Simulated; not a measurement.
**AlP: convergence and level of theory in optics**

How far do the settings move the optical read-outs of AlP? The cell comes from an older database entry, whose edges can differ from later determinations, mostly by under a per cent.

Method: DFT, PBE, plane-wave PAW, default files, scalar-relativistic, independent-particle optical response without local fields.

The database entry behind the starting cell differs from later determinations by our own check (0.1 to 0.3 % short, probably kX units), so it need not match the best structure at ambient conditions.

In doubt: masses and optical values from hybrid runs of this build are listed as unsure, which bears on optical spectra.

**1. The structure**

The structure is cubic, space group F-43m (No. 216). The conventional cell has a = 5.451 Å, b = 5.451 Å, c = 5.451 Å, α = 90.00°, β = 90.00°, γ = 90.00°. Nearest to P lie 4 Al at 2.36 Å. Nearest to Al lie 4 P at 2.36 Å. Farther neighbours are not listed.

**2. Spectrum**

With the density converged, the vertical transitions are summed over the zone.

The input, input.yaml:

```yaml
crystal:
  lattice:
    - [0.0, 2.7255, 2.7255]
    - [2.7255, 0.0, 2.7255]
    - [2.7255, 2.7255, 0.0]
  atoms:
    - { symbol: P, position: [0.75, 0.75, 0.75] }
    - { symbol: Al, position: [0.0, 0.0, 0.0] }
kpoints:
  mp_grid: { grid: [7, 7, 7] }
scf:
  occupations: { method: fixed }
hamiltonian:
  xc: pbe
  pseudopotentials: { kind: paw }
output:
  optics:
    e_range: [0, 20]
    de: 0.05
    sigma: 0.1
    nscf_kmesh: { grid: [8, 8, 8] }
    bands: { spectra_wanted_up_to: 20 }
```

The run is started by

```sh
> dft run input.yaml --threads 4 --pin off --max-ram 8192MiB --backend cpu --events-out ev --progress --plain --runs-dir out
```

Numbers of over 12 decimals in the logs are rounded to 6 here.

Log:

```text
[...]
Crystal: 2 atoms, lattice volume = 40.492 Å³
Basis set: ecut = 420 eV, 749 PW (Γ)
Bands: 8, of which v1, the nominal top of the filled ones, is band 4 counted from 1 (3 counted from 0)
[...]
Space group: F-43m (ITA 216), of the structure as read, at distance tolerance 3.4e-5 Å
k-points: 20 of 343 (time reversal used)
[...]
preconditioner: auto → none  [insulator: Δε(μ)=1.686 eV  Ē_g=9.996 eV  n_scr=8 (ndim 8)  ℏωp=16.5 eV  f_vac=0.000  ε∞_Penn≈3.7]
[...]
SCF 1 converged in 7 iterations: F = -1294.430770 eV  dr2 = 4.65e-12
[...]
SCF converged after 7 iterations
Free energy (F): -1294.430770 eV
[...]
Fermi energy:    5.093856 eV
[...]
(head of the table of spectra)
# eps_inf(xx yy zz) = 8.704190 8.704190 8.704190
# eps_inf_bands = all
# eps_inf_summed_bands(xx yy zz) = 8.696510 8.696510 8.696510
# eps_inf_completed(xx yy zz) = 8.704190 8.704190 8.704190
# k_sum = mesh_cells
# eps2_relative_error = 0.0020
# eps_inf_relative_error = 0.0037
# f_sum_n_eff(xx yy zz) = 7.059218 7.059218 7.059218 of n_electrons = 8.000000
# f_sum_n_eff_momentum_only(xx yy zz) = 8.377045 8.377045 8.377045
# n_bands = 23
# n_bands_set_by = photon_energy
# valid_up_to_ev = 26.102974
# evaluated_top_ev = 41.450000
# all_electron_strengths = true
# band_completion = completed
# lanczos_steps = 8
# wanted_up_to_ev = 20.000000
# change_inside_cells = 0.0004 (estimated)
```

Wall time 2.2 s (4 threads of Intel Xeon Platinum 8375C at 2.90GHz (Ice Lake), shared host); peak memory 0.52 GiB; 7.3 s of CPU time.

Read-outs, printed or worked out from the files:

* electronic dielectric constant ε∞, mean over x, y and z (by symmetry where fewer were run): 8.704
* absorption onset, first axis (α over 10⁴ cm⁻¹, or the direct gap if that lies higher): 3.413 eV
* main peak of Im epsilon, first axis: 4.536 eV
* centre of weight of the strongest loss peak in the window: 17.03 eV
* photocurrent from vertical transitions in a film 500 nm thick on a perfect mirror (two passes), AM1.5G, no front reflection, all carriers collected: 0.6009 mA/cm²
* least direct gap on the mesh: 3.350 eV
* bands summed: 23
* spectra valid up to: 26.10 eV
* program's estimate of the k-sum error in Im epsilon: 0.2 %
* electrons in the f-sum: 7.059

The Im ε, any direction has structure finer than the step of the table below, so its rows give means over 0.5 eV, whole bins alone (the curve runs from 0 to 20 eV). Peaks (eV: height): 4.55: 40.3, 5.55: 18.9.

Im ε, any direction against photon energy; means over each step:

```csv
photon energy (eV),"Im ε, any direction"
3.0,9.1e-4
3.5,1.98
4.0,16.9
4.5,33.8
5.0,16.8
5.5,15.4
6.0,10.2
6.5,7.12
7.0,5.16
7.5,3.92
8.0,3.15
8.5,2.43
9.0,2.06
9.5,1.52
10.0,1.25
10.5,1.000
11.0,0.732
11.5,0.557
12.0,0.515
12.5,0.449
13.0,0.358
13.5,0.300
14.0,0.261
14.5,0.256
15.0,0.254
15.5,0.231
16.0,0.198
16.5,0.170
17.0,0.146
17.5,0.117
18.0,0.110
18.5,0.0879
19.0,0.0719
19.5,0.0637
```

**3. Base functional on a coarse mesh, 7×7×7**

To tell the functional's effect from that of the sum over k, the base functional is repeated as a sum at the points of a coarse mesh.

input.yaml, the sections that differ from step 2:

```yaml
kpoints:
  mp_grid: { grid: [5, 5, 5] }
scf:
  occupations: { method: fixed }
  n_extra_bands: 12
output:
  optics:
    e_range: [0, 12]
    de: 0.05
    sigma: 0.2
    nscf_kmesh: { grid: [7, 7, 7] }
    kdotp_interpolation: "off"
    bands: scf
# crystal, hamiltonian: as in step 2
```

Log:

```text
[...]
Crystal: 2 atoms, lattice volume = 40.492 Å³
Basis set: ecut = 420 eV, 749 PW (Γ)
Bands: 16, of which v1, the nominal top of the filled ones, is band 4 counted from 1 (3 counted from 0)
[...]
k-points: 10 of 125 (time reversal used)
[...]
SCF 1 converged in 7 iterations: F = -1294.405855 eV  dr2 = 9.99e-12
[...]
SCF converged after 7 iterations
Free energy (F): -1294.405855 eV
[...]
Fermi energy:    5.106042 eV
[...]
(head of the table of spectra)
# eps_inf(xx yy zz) = 9.140026 9.140026 9.140026
# eps_inf_bands = summed_by_request
# eps_inf_summed_bands(xx yy zz) = 9.140026 9.140026 9.140026
# k_sum = mesh_points (output.optics.kdotp_interpolation: off)
# eps_inf_relative_error = 0.0707
# f_sum_n_eff(xx yy zz) = 7.050880 7.050880 7.050880 of n_electrons = 8.000000
# f_sum_n_eff_momentum_only(xx yy zz) = 8.326766 8.326766 8.326766
# n_bands = 16
# valid_up_to_ev = 18.147897
# evaluated_top_ev = 36.300000
# all_electron_strengths = true
```

Wall time 0.85 s (4 threads); peak memory 0.33 GiB.

This step gave:

- electronic dielectric constant ε∞, mean over x, y and z (by symmetry where fewer were run): 9.140
- least direct gap on the mesh: 3.348 eV
- bands summed: 16
- spectra valid up to: 18.15 eV
- electrons in the f-sum: 7.051

The sum runs over mesh points 0.29 Å⁻¹ apart with no interpolation, so peaks are partly noise of the mesh and static values carry its error.

The runs together. Table of Im ε by photon energy; read off at these points:

```csv
photon energy (eV),base run,"base functional on a coarse mesh, 7×7×7"
2.0,0,0
3.0,0,0.0581
4.0,16.7,17.4
4.5,39.6,46.6
4.6,38.0,40.7
5.0,15.7,6.85
5.6,17.8,14.0
6.0,9.83,12.5
7.0,5.16,6.72
8.0,3.13,2.02
9.0,2.08,2.22
10.0,1.25,0.950
11.0,0.730,0.608
12.0,0.521,0.551
13.0,0.352,-
14.0,0.257,-
15.0,0.256,-
16.0,0.198,-
17.0,0.144,-
18.0,0.112,-
19.0,0.0712,-
20.0,0.0562,-
```

ε∞ goes from 8.70 to 9.14 and the least direct gap stays at 3.35 eV, in 39 % of the base run's time. The lines are 0.2 eV wide here and 0.1 eV there, which moves peaks by itself. This run lacks the estimate for the higher bands; the summed bands alone gave 8.70 in the other.

**4. Hybrid HSE06**

With a share of exact exchange the empty bands move up; the electron-hole attraction is still left out at this level.

This step: DFT, HSE06, plane-wave PAW, default files, scalar-relativistic, independent-particle optical response without local fields.

input.yaml: that of step 3 with these lines changed.

```diff
@@ -14,3 +14,3 @@
 hamiltonian:
-  xc: pbe
+  xc: hse06
   pseudopotentials: { kind: paw }
@@ -22,3 +22,2 @@
     nscf_kmesh: { grid: [7, 7, 7] }
-    kdotp_interpolation: "off"
     bands: scf
```

Log:

```text
[...]
Crystal: 2 atoms, lattice volume = 40.492 Å³
Basis set: ecut = 420 eV, 749 PW (Γ)
Bands: 16, of which v1, the nominal top of the filled ones, is band 4 counted from 1 (3 counted from 0)
[...]
k-points: 10 of 125 (time reversal used)
[...]
SCF 3 converged in 5 iterations: F = -1295.421548 eV  dr2 = 5.04e-12
[...]
Free energy (F): -1295.421548 eV
[...]
Fermi energy:    4.623466 eV
[...]
(head of the table of spectra)
# eps_inf(xx yy zz) = 7.172865 7.172865 7.172865
# eps_inf_bands = summed_by_request
# eps_inf_summed_bands(xx yy zz) = 7.172865 7.172865 7.172865
# k_sum = mesh_points (a hybrid's exchange is known at the k-points alone)
# f_sum_n_eff(xx yy zz) = 8.014306 8.014306 8.014306 of n_electrons = 8.000000
# f_sum_n_eff_momentum_only(xx yy zz) = 7.255947 7.255947 7.255947
# n_bands = 16
# valid_up_to_ev = 11.597197
# loss_band_truncation_warned_of = loss_summed_bands_xx loss_summed_bands_yy loss_summed_bands_zz
# evaluated_top_ev = 39.250000
# all_electron_strengths = true
```

Run time: 56 s. Hardware: 4 threads; peak memory 0.72 GiB; 3.5 min of CPU time.

This step gave:

```
electronic dielectric constant ε∞, mean over x, y and z (by symmetry where fewer were run) : 7.173
least direct gap on the mesh                                                               : 4.302 eV
spectra valid up to                                                                        : 11.60 eV
electrons in the f-sum                                                                     : 8.014
```

The sum runs over mesh points 0.29 Å⁻¹ apart with no interpolation, so peaks are partly noise of the mesh and static values carry its error.

The runs together. Im ε against photon energy; read off at these points:

```csv
photon energy (eV),yardstick,hybrid HSE06
2.50,0,0
3.00,0.0581,0
3.50,7.42,0
4.00,17.4,0.0939
4.50,46.6,8.88
5.00,6.85,16.0
5.50,11.5,39.3
5.65,14.1,24.1
6.00,12.5,6.01
6.50,12.1,10.4
7.00,6.72,11.4
7.50,3.47,11.9
8.00,2.02,7.22
8.50,2.28,4.83
9.00,2.22,1.67
9.50,1.33,2.47
10.00,0.950,1.27
10.50,1.45,2.12
11.00,0.608,1.78
11.50,0.745,0.737
12.00,0.551,-
```

Against “base functional on a coarse mesh, 7×7×7”: ε∞ goes from 9.14 to 7.17 and the least direct gap goes from 3.35 to 4.30 eV, at 66 times that run's time.

**5. Functional LDA**

The cell stays as it is, so only the potential changes with the functional.

This step: DFT, LDA, plane-wave PAW, default files, scalar-relativistic, independent-particle optical response without local fields.

The input, input.yaml:

```yaml
crystal:
  lattice:
    - [0.0, 2.7255, 2.7255]
    - [2.7255, 0.0, 2.7255]
    - [2.7255, 2.7255, 0.0]
  atoms:
    - { symbol: P, position: [0.75, 0.75, 0.75] }
    - { symbol: Al, position: [0.0, 0.0, 0.0] }
kpoints:
  mp_grid: { grid: [7, 7, 7] }
scf:
  occupations: { method: fixed }
hamiltonian:
  xc: lda
  pseudopotentials: { kind: paw }
output:
  optics:
    e_range: [0, 20]
    de: 0.05
    sigma: 0.1
    nscf_kmesh: { grid: [8, 8, 8] }
    bands: { spectra_wanted_up_to: 20 }
```

Log:

```text
[...]
Crystal: 2 atoms, lattice volume = 40.492 Å³
Basis set: ecut = 420 eV, 749 PW (Γ)
Bands: 8, of which v1, the nominal top of the filled ones, is band 4 counted from 1 (3 counted from 0)
[...]
k-points: 20 of 343 (time reversal used)
[...]
SCF 1 converged in 7 iterations: F = -1240.038243 eV  dr2 = 3.87e-12
[...]
SCF converged after 7 iterations
Free energy (F): -1240.038243 eV
[...]
Fermi energy:    4.914839 eV
[...]
(head of the table of spectra)
# eps_inf(xx yy zz) = 9.120292 9.120292 9.120292
# eps_inf_bands = all
# eps_inf_summed_bands(xx yy zz) = 9.112517 9.112517 9.112517
# eps_inf_completed(xx yy zz) = 9.120292 9.120292 9.120292
# k_sum = mesh_cells
# eps2_relative_error = 0.0020
# eps_inf_relative_error = 0.0037
# f_sum_n_eff(xx yy zz) = 7.032889 7.032889 7.032889 of n_electrons = 8.000000
# f_sum_n_eff_momentum_only(xx yy zz) = 8.399047 8.399047 8.399047
# n_bands = 23
# n_bands_set_by = photon_energy
# valid_up_to_ev = 25.730911
# evaluated_top_ev = 41.100000
# all_electron_strengths = true
# band_completion = completed
# lanczos_steps = 8
# wanted_up_to_ev = 20.000000
# change_inside_cells = 0.0004 (estimated)
```

Elapsed: 2.1 s, on 4 threads; peak memory 0.51 GiB.

This step gave:

| Quantity | Value |
| --- | --- |
| electronic dielectric constant ε∞, mean over x, y and z (by symmetry where fewer were run) | 9.120 |
| absorption onset, first axis (α over 10⁴ cm⁻¹, or the direct gap if that lies higher) | 3.217 eV |
| main peak of Im epsilon, first axis | 4.420 eV |
| centre of weight of the strongest loss peak in the window | 16.92 eV |
| photocurrent from vertical transitions in a film 500 nm thick on a perfect mirror (two passes), AM1.5G, no front reflection, all carriers collected | 1.041 mA/cm² |
| least direct gap on the mesh | 3.148 eV |
| bands summed | 23 |
| spectra valid up to | 25.73 eV |
| electrons in the f-sum | 7.033 |

The Im ε has structure finer than the step of the table below, so its rows give means over 0.5 eV, whole bins alone (the curve runs from 0 to 20 eV). Peaks (eV: height): base run 4.55: 40.3, 5.55: 18.9; functional LDA 4.40: 41.1, 5.45: 18.9.

The runs together. Table of Im ε by photon energy; means over each step:

```csv
photon energy (eV),base run,functional LDA
2.5,0,0
3.0,9.1e-4,0.0587
3.5,1.98,5.41
4.0,16.9,21.9
4.5,33.8,33.0
5.0,16.8,14.7
5.5,15.4,15.5
6.0,10.2,9.35
6.5,7.12,6.66
7.0,5.16,4.87
7.5,3.92,3.73
8.0,3.15,2.95
8.5,2.43,2.32
9.0,2.06,1.92
9.5,1.52,1.44
10.0,1.25,1.19
10.5,1.000,0.933
11.0,0.732,0.677
11.5,0.557,0.533
12.0,0.515,0.491
12.5,0.449,0.426
13.0,0.358,0.337
13.5,0.300,0.284
14.0,0.261,0.252
14.5,0.256,0.253
15.0,0.254,0.249
15.5,0.231,0.221
16.0,0.198,0.185
16.5,0.170,0.160
17.0,0.146,0.141
17.5,0.117,0.113
18.0,0.110,0.108
18.5,0.0879,0.0838
19.0,0.0719,0.0699
19.5,0.0637,0.0624
```

ε∞ goes from 8.70 to 9.12, the least direct gap goes from 3.35 to 3.15 eV, the onset goes from 3.41 to 3.22 eV and the main peak goes from 4.54 to 4.42 eV, at about the same cost.

**6. Cost and result**

Times are for 4 threads of Intel Xeon Platinum 8375C at 2.90GHz (Ice Lake), shared host. The series side by side:

```csv
no.,run,"electronic dielectric constant ε∞, mean over x, y and z (by symmetry where fewer were run)",least direct gap on the mesh (eV),time,memory (GiB)
1,spectrum,8.704,3.350,2.2 s,0.52
2,"base functional on a coarse mesh, 7×7×7 (k not converged)",9.140,3.348,0.85 s,0.33
3,hybrid HSE06 (k not converged),7.173,4.302,56 s,0.72
4,functional LDA,9.120,3.148,2.1 s,0.51
```

**7. Results**

| Property | Result |
| --- | --- |
| electronic dielectric constant ε∞, mean over x, y and z (by symmetry where fewer were run) (independent particles) | 8.70 |
| absorption onset, first axis (α over 10⁴ cm⁻¹, or the direct gap if that lies higher) | 3.41 eV |
| main peak of Im epsilon, first axis | 4.54 eV |
| centre of weight of the strongest loss peak in the window, first axis | 17.0 eV |
| photocurrent from vertical transitions in a film 500 nm thick on a perfect mirror (two passes), AM1.5G, no front reflection, all carriers collected | 0.601 mA/cm² |

What this shows: ε∞ moves most in “hybrid HSE06, against base functional on a coarse mesh, 7×7×7” (-22 %) and “functional LDA” (+5 %). The absorption coefficient passes 10⁴ cm⁻¹ at 3.41 eV, in the ultraviolet, so the visible is passed. Across the runs of step 6 the electronic dielectric constant ε∞, mean over x, y and z (by symmetry where fewer were run) runs from 7.17 (hybrid HSE06 (k not converged)) to 9.14 (base functional on a coarse mesh, 7×7×7 (k not converged)), while the wall time spans a factor of 66. Excitons and phonon-assisted transitions are missing, and so are local fields; PBE gaps are as a rule too small, which pulls the onset down and ε∞ up. In the base run ε includes the program's bounded estimate of what the bands above those summed add.

[Logs are printed without paths, hosts, clocks, repeated set-up lines and the standing remarks that a program may print on its own settings, such as how far it seeks lower states.]

[Hosts, paths, dates, database ids (printed as entryN), source tags and the programs' standing remarks are cut or masked in the printed files.]
